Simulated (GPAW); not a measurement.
# K2MnF4: which magnetic order is lowest, part 2 of 2

Wanted: the moments of K2MnF4 and the energy of each order that was tried.

GPAW 26.7.0; PBE with U = 4 eV on Mn d; plane waves with GPAW's PAW setups, scalar-relativistic.

So far. Step 2 (Run 1 (ferro +)): After 12 cycles the largest moment stands at 4.57 μB.

**3. Run 2 (antiferro q=(0,1/2,0) +-)**

Another pattern of signs weighs the neighbour shells otherwise.

The cell is doubled to 14 atoms to hold this order. Its mesh is chosen so that both cells sample the same points.

order2.py reads:

```python
import json
import numpy as np
from ase import Atoms
from ase.parallel import paropen, parprint
from gpaw import GPAW

atoms = Atoms(['K', 'K', 'K', 'K', 'Mn', 'Mn', 'F', 'F', 'F', 'F', 'F', 'F', 'F', 'F'],
    cell=[[-2.07726249, 2.07726249, 6.60261414],
         [4.15452498, -4.15452498, 13.20522828],
         [2.07726249, 2.07726249, -6.60261414]],
    scaled_positions=[[0.35459956, 0.17729978, 0.0],
         [0.35459956, 0.67729978, 0.0],
         [0.64540044, 0.32270022, 0.0],
         [0.64540044, 0.82270022, 0.0],
         [0.0, 0.0, 0.0],
         [0.0, 0.5, 0.0],
         [0.15976346, 0.07988173, 0.0],
         [0.15976346, 0.57988173, 0.0],
         [0.84023654, 0.42011827, 0.0],
         [0.84023654, 0.92011827, 0.0],
         [0.5, 0.0, 0.5],
         [0.5, 0.5, 0.5],
         [0.0, 0.25, 0.5],
         [0.0, 0.75, 0.5]],
    pbc=True,
    magmoms=[0.0, 0.0, 0.0, 0.0, 4.5, -4.5, 0.0, 0.0, 0.0, 0.0, 0.0, 0.0, 0.0, 0.0])
atoms.calc = GPAW(mode={'name': 'pw', 'ecut': 700},
    xc='PBE',
    kpts={'size': (8, 4, 8), 'gamma': True},
    occupations={'name': 'fermi-dirac', 'width': 0.05},
    convergence={'density': 1e-05, 'energy': 1e-05},
    maxiter=200,
    setups={'Mn': ':d,4.0'},
    symmetry={'tolerance': 1e-4},
    txt='order2.txt')
e = atoms.get_potential_energy(force_consistent=True)
res = {'free_energy': e, 'energy_sigma0': atoms.get_potential_energy(), 'fermi_energy': atoms.calc.get_fermi_level()}
res['moments'] = atoms.get_magnetic_moments().tolist()
res['total'] = atoms.get_magnetic_moment()
parprint('site moments (muB):', np.round(res['moments'], 3))
parprint(f"total moment: {res['total']:.3f} muB")
parprint(f'free energy: {e:.6f} eV')
atoms.calc.write('order2.gpw')
with paropen('results.json', 'w') as f:
    json.dump(res, f)
```

Launch:

```bash
$ OMP_NUM_THREADS=1 mpirun -n 4 gpaw python order2.py > order2.log
```

Log:

```text
UserWarning: The angles between your unit-cell vectors are 146.6, 146.6 and 48.0 degrees.  Results may be wrong!  Please Niggli-reduce your unit-cell so that the angles are closer to 90 degrees:

  from ase.build import niggli_reduce
  niggli_reduce(atoms)

UserWarning: The angles between your unit-cell vectors are 146.6, 146.6 and 48.0 degrees.  Results may be wrong!  Please Niggli-reduce your unit-cell so that the angles are closer to 90 degrees:

  from ase.build import niggli_reduce
  niggli_reduce(atoms)

UserWarning: The angles between your unit-cell vectors are 146.6, 146.6 and 48.0 degrees.  Results may be wrong!  Please Niggli-reduce your unit-cell so that the angles are closer to 90 degrees:

  from ase.build import niggli_reduce
  niggli_reduce(atoms)

UserWarning: The angles between your unit-cell vectors are 146.6, 146.6 and 48.0 degrees.  Results may be wrong!  Please Niggli-reduce your unit-cell so that the angles are closer to 90 degrees:

  from ase.build import niggli_reduce
  niggli_reduce(atoms)

site moments (muB): [ 0.    -0.    -0.     0.     4.556 -4.556  0.024 -0.024 -0.024  0.024
  0.044 -0.044  0.     0.   ]
total moment: -0.000 muB
free energy: -74.420701 eV

--- order2.txt ---
Input parameters:
  mode=PW(ecut=700),
  convergence={'density': 1e-05, 'energy': 1e-05},
  kpts=MonkhorstPack(size=(8, 4, 8), gamma=True),
  maxiter=200,
  occupations=Occupations(name='fermi-dirac', width=0.05),
  setups={'Mn': ':d,4.0'},
  symmetry=Symmetry(tolerance=0.0001),
  xc=XC(name='PBE')

Diagonalizing LCAO Hamiltonian
Converting LCAO to pw mode

            F

            K

        F
            K

        K
            F

             F
            Mn   F
        K

        F

          F
        Mn   F

Atoms  # Å, Bohr magnetons
|    | symbol |         x |         y |         z |    initial magnetic moments |
|----|--------|-----------|-----------|-----------|-----------------------------|
|  0 |      K | -0.000000 |  0.000000 |  4.682568 | ( 0.0000,  0.0000,  0.0000) |
|  1 |      K |  2.077262 | -2.077262 | 11.285182 | ( 0.0000,  0.0000,  0.0000) |
|  2 |      K | -0.000000 |  0.000000 |  8.522660 | ( 0.0000,  0.0000,  0.0000) |
|  3 |      K |  2.077262 | -2.077262 | 15.125274 | ( 0.0000,  0.0000,  0.0000) |
|  4 |     Mn |  0.000000 |  0.000000 |  0.000000 | ( 0.0000,  0.0000,  4.5000) |
|  5 |     Mn |  2.077262 | -2.077262 |  6.602614 | ( 0.0000,  0.0000, -4.5000) |
|  6 |      F | -0.000000 |  0.000000 |  2.109713 | ( 0.0000,  0.0000,  0.0000) |
|  7 |      F |  2.077262 | -2.077262 |  8.712327 | ( 0.0000,  0.0000,  0.0000) |
|  8 |      F | -0.000000 |  0.000000 | 11.095515 | ( 0.0000,  0.0000,  0.0000) |
|  9 |      F |  2.077262 | -2.077262 | 17.698129 | ( 0.0000,  0.0000,  0.0000) |
| 10 |      F |  0.000000 |  2.077262 |  0.000000 | ( 0.0000,  0.0000,  0.0000) |
| 11 |      F |  2.077262 |  0.000000 |  6.602614 | ( 0.0000,  0.0000,  0.0000) |
| 12 |      F |  2.077262 |  0.000000 |  0.000000 | ( 0.0000,  0.0000,  0.0000) |
| 13 |      F |  4.154525 | -2.077262 |  6.602614 | ( 0.0000,  0.0000,  0.0000) |

Unit cell  # Å
| periodic |         x |         y |         z |   lengths |     angles |
|----------|-----------|-----------|-----------|-----------|------------|
|      yes | -2.077262 |  2.077262 |  6.602614 |  7.226656 | 146.589952 |
|      yes |  4.154525 | -4.154525 | 13.205228 | 14.453311 | 146.589952 |
|      yes |  2.077262 |  2.077262 | -6.602614 |  7.226656 |  47.971312 |

Number of symmetries: 2

BZ-sampling:
  Number of BZ points: 256
  Number of IBZ points: 132

  Monkhorst-Pack size: [8, 4, 8]
  Monkhorst-Pack shift: [0.0625, 0.125, 0.0625]

Plane wave coefficients: 9628
Cutoff: 700.0 eV

Spin-components: 2 (collinear spins)
Bands:           78
Projectors:      72
Spin-degeneracy: 1
Datatype:        complex128

Parallelization:
  kpt:    4
  domain: 1
  band:   1

Density:
  Valence electrons: 122.0
  Components: 2
  Grid points: [45 90 45]
  Charge: 0.0  # |e|

Potential:
  Grid points: [45 90 45]

[... setups left out ...]
Reference energy: -150269.835301  # eV

eigensolver:
  PPCG
  Converge bands: occupied
  niter=2

density mixing:
  MSR1-Mixer
  Pratt-step length: 0.05
  Maximum mixing coefficient: 0.75
  Old densities: 10
  SVD Regularization: 0.005
  Good broyden scale: 1.0
  Trust region scale: 1.0
  Backstep threshold: 4.0
  History deletion threshold: 6.0
  Fourier metric: weight=20.0, sigma=0.015

occupation numbers:
  Fermi-Dirac:
    width: 0.0500  # eV

poisson solver:
  ecut: 5600.0  # eV

xc functional:
  name: PBE with 2 nearest neighbor stencil

convergence criteria:
- Maximum integral of absolute [dens]ity change: 1e-05 electrons / valence electron
- Maximum [total energy] change in last 3 cyles: 1e-05 eV / valence electron
- Maximum integral of absolute [eigenst]ate change: 4e-08 eV^2 / valence electron
maximum number of iterations: 200

SCF iterations
|iter     |      energy | eigst |  dens |  magmom |
|---------|-------------|-------|-------|---------|
|iter:   1|       0s |  -77.762440 | +0.11 |       |  +0.0000|
|iter:   2|     214s |  -76.873910 | -1.28 | -1.09 |  +0.0000|
|iter:   3|     428s |  -74.238667 | -0.38 | -1.14 |  +0.0000|
|iter:   4|     644s |  -74.370391 | -1.73 | -1.56 |  -0.0000|
|iter:   5|     860s |  -74.416032 | -2.33 | -1.94 |  +0.0000|
|iter:   6|    1076s |  -74.420497 | -3.37 | -2.45 |  +0.0000|
|iter:   7|    1292s |  -74.420666 | -4.36 | -3.07 |  -0.0000|
|iter:   8|    1507s |  -74.420690c| -5.13 | -3.45 |  +0.0000|
|iter:   9|    1725s |  -74.420700c| -6.12 | -3.82 |  -0.0000|
|iter:  10|    1944s |  -74.420701c| -6.96 | -4.50 |  +0.0000|
|iter:  11|    2162s |  -74.420701c| -7.67c| -4.91 |  -0.0000|
|iter:  12|    2263s |  -74.420701c| -7.98c| -5.37c|  -0.0000|

Converged in 12 steps
Energy contributions relative to reference atoms: (reference = -150269.835301)

Energy contributions:
  Kinetic:         113.665931
  Coulomb:         -96.527130
  Zero:             -1.366451
  External:          0.000000
  Xc:              -90.193051
  Entropy:          -0.000000
  Spinorbit:         0.000000
  ----------------------------
  Free energy:     -74.420701
  Extrapolated:    -74.420701

dipole moment: (-51.641688, -51.643123, 28.350112)  # |e|*Ang

Total magnetic moment: (0.000000, 0.000000, -0.000000)

Local magnetic moments
|        x |        y |         z |
|----------|----------|-----------|
| 0.000000 | 0.000000 |  0.000410 |  # K    0
| 0.000000 | 0.000000 | -0.000410 |  # K    1
| 0.000000 | 0.000000 | -0.000410 |  # K    2
| 0.000000 | 0.000000 |  0.000410 |  # K    3
| 0.000000 | 0.000000 |  4.556225 |  # Mn   4
| 0.000000 | 0.000000 | -4.556225 |  # Mn   5
| 0.000000 | 0.000000 |  0.024351 |  # F    6
| 0.000000 | 0.000000 | -0.024351 |  # F    7
| 0.000000 | 0.000000 | -0.024351 |  # F    8
| 0.000000 | 0.000000 |  0.024351 |  # F    9
| 0.000000 | 0.000000 |  0.044392 |  # F   10
| 0.000000 | 0.000000 | -0.044392 |  # F   11
| 0.000000 | 0.000000 |  0.000000 |  # F   12
| 0.000000 | 0.000000 |  0.000000 |  # F   13

Fermi level: 3.928
Eigenvalues  # (at kpt = [0.000, 0.000, 0.000])
| band index |      eig [eV] | occ [0-1] |      eig [eV] | occ [0-1] |
|------------|---------------|-----------|---------------|-----------|
|          0 |       -76.555 |     1.000 |       -76.555 |     1.000 |
|        ... |               |           |               |           |
|         53 |        -0.331 |     1.000 |        -0.331 |     1.000 |
|         54 |        -0.305 |     1.000 |        -0.305 |     1.000 |
|         55 |        -0.303 |     1.000 |        -0.303 |     1.000 |
|         56 |         0.391 |     1.000 |         0.391 |     1.000 |
|         57 |         0.638 |     1.000 |         0.638 |     1.000 |
|         58 |         0.785 |     1.000 |         0.785 |     1.000 |
|         59 |         0.843 |     1.000 |         0.843 |     1.000 |
|         60 |         2.037 |     1.000 |         2.037 |     1.000 |
|         61 |         5.983 |     0.000 |         5.983 |     0.000 |
|         62 |         8.282 |     0.000 |         8.282 |     0.000 |
|         63 |         8.323 |     0.000 |         8.323 |     0.000 |
|         64 |         8.557 |     0.000 |         8.557 |     0.000 |
|         65 |         8.634 |     0.000 |         8.634 |     0.000 |
|         66 |         8.780 |     0.000 |         8.780 |     0.000 |
|         67 |         8.950 |     0.000 |         8.950 |     0.000 |
|         68 |         9.204 |     0.000 |         9.204 |     0.000 |
|        ... |               |           |               |           |
|         77 |        12.461 |     0.000 |        12.461 |     0.000 |

Gap: 3.224 eV
Transition (v -> c):
  (s=0, k=127, n=60, [0.50, 0.50, 0.00]) -> (s=1, k=0, n=61, [0.00, 0.00, 0.00])
Direct/indirect transitions are different
Direct gap: 3.946 eV
Transition at: (s=0->1, k=0, n=60, [0.00, 0.00, 0.00])
```

Run time: 43 min. Hardware: 4 MPI ranks of Arm Neoverse V1, shared host; peak memory 6.2 GiB; 2.8 h of CPU time.

Spin moment in the augmentation sphere by atom:

| atom | spin moment in the augmentation sphere (μB) |
| --- | --- |
| K1 | 0.00 |
| K2 | 0.00 |
| K3 | 0.00 |
| K4 | 0.00 |
| Mn5 | 4.56 |
| Mn6 | -4.56 |
| F7 | 0.02 |
| F8 | -0.02 |
| F9 | -0.02 |
| F10 | 0.02 |
| F11 | 0.04 |
| F12 | -0.04 |
| F13 | 0.00 |
| F14 | 0.00 |

Numbers from this step:

- magnetization: 0 μB
- final state: antiferromagnetic

It lies 11.1 meV a seeded atom under the first start, and its largest moment is 4.56 μB against 4.57 μB.

**4. Order 3, typed as no spin polarisation**

This run holds no moments, which gives a state to set the others against.

nospin.py reads:

```python
import json
import numpy as np
from ase import Atoms
from ase.parallel import paropen, parprint
from gpaw import GPAW

atoms = Atoms(['K', 'K', 'Mn', 'F', 'F', 'F', 'F'],
    cell=[[-2.07726249, 2.07726249, 6.60261414],
         [2.07726249, -2.07726249, 6.60261414],
         [2.07726249, 2.07726249, -6.60261414]],
    scaled_positions=[[0.35459956, 0.35459956, 0.0],
         [0.64540044, 0.64540044, 0.0],
         [0.0, 0.0, 0.0],
         [0.15976346, 0.15976346, 0.0],
         [0.84023654, 0.84023654, 0.0],
         [0.5, 0.0, 0.5],
         [0.0, 0.5, 0.5]],
    pbc=True)
atoms.calc = GPAW(mode={'name': 'pw', 'ecut': 700},
    xc='PBE',
    kpts={'size': (8, 8, 8), 'gamma': True},
    occupations={'name': 'fermi-dirac', 'width': 0.05},
    convergence={'density': 1e-05, 'energy': 1e-05},
    maxiter=200,
    setups={'Mn': ':d,4.0'},
    symmetry={'tolerance': 1e-4},
    txt='nospin.txt')
e = atoms.get_potential_energy(force_consistent=True)
res = {'free_energy': e, 'energy_sigma0': atoms.get_potential_energy(), 'fermi_energy': atoms.calc.get_fermi_level()}
parprint(f'free energy: {e:.6f} eV')
atoms.calc.write('nospin.gpw')
with paropen('results.json', 'w') as f:
    json.dump(res, f)
```

Launch:

```bash
$ OMP_NUM_THREADS=1 mpirun -n 4 gpaw python nospin.py > nospin.log
```

Log:

```text
UserWarning: The angles between your unit-cell vectors are 146.6, 146.6 and 48.0 degrees.  Results may be wrong!  Please Niggli-reduce your unit-cell so that the angles are closer to 90 degrees:

  from ase.build import niggli_reduce
  niggli_reduce(atoms)

[...]
|          0 |       -74.877 |     2.000 |
|        ... |               |           |
|         23 |        -0.664 |     2.000 |
|         24 |        -0.664 |     2.000 |
|         25 |        -0.532 |     2.000 |
|         26 |        -0.285 |     2.000 |
[...]
|         35 |         9.583 |     0.000 |
|         36 |        11.387 |     0.000 |
|         37 |        12.373 |     0.000 |
|         38 |        12.373 |     0.000 |

No gap
No difference between direct/indirect transitions

[key lines of the parts left out:]
Free energy:     -32.502014
Converged in 15 steps
dipole moment: (-32.098914, -32.098914, 33.650558)  # |e|*Ang
Fermi level: 3.456
```

The job ended after 2.9 min (4 MPI ranks; peak memory 1.6 GiB).

Numbers from this step:

* final state: non-magnetic (no spin polarisation)

It lies 4697 meV a seeded atom over the first start.

**5. The states side by side**

These are free energies at a smearing of 0.05 eV, so its entropy term is in the differences. They are divided by the number of seeded atoms, so that cells of unlike size compare. Wavevectors q in the names are fractions of the reciprocal vectors of the first run's cell.

Orders:

| start | final state | typed order kept | energy over the lowest (meV a seeded atom) | largest site moment (μB) | net moment (μB a primitive cell) | mesh matched | CPU time (s) |
| --- | --- | --- | --- | --- | --- | --- | --- |
| ferro + | ferromagnetic | yes | 11.08 | 4.569 | 5 | yes | 1036 |
| antiferro q=(0,1/2,0) +- | antiferromagnetic | yes | 0 | 4.556 | 0 | yes | 10250 |
| no spin polarisation | non-magnetic | - | 4708 | 0 | 0 | yes | 684.3 |

**6. Results**

```
lowest state found                      : antiferromagnetic (typed antiferro q=(0,1/2,0) +-)
largest site moment                     : 4.56 μB
next state                              : ferromagnetic, 11.1 meV a seeded atom higher
run without spin seeds, over the lowest : 4708 meV a seeded atom
```

What this shows: The lowest state found is antiferromagnetic, reached from the start antiferro q=(0,1/2,0) +-, with moments up to 4.56 μB. The next state costs 11 meV a seeded atom. Under a U a spinless open shell is left with part-filled orbitals, which the U penalises, so its energy is no clean measure of what the moments gain. Only 3 starts are shown; other collinear patterns, canted and longer-period orders are not.

[Logs and program files are shortened in this print: banners, set-up blocks, solver, clock and traceback lines can be left out without a mark of their own.]

[Logs are printed without paths, hosts, clocks, repeated set-up lines and the standing remarks that a program may print on its own settings, such as how far it seeks lower states.]

[Hosts, paths, dates, database ids (printed as entryN), source tags and the programs' standing remarks are cut or masked in the printed files.]

[Where a cell is said to come from a database of computed structures, the database is the Materials Project.]
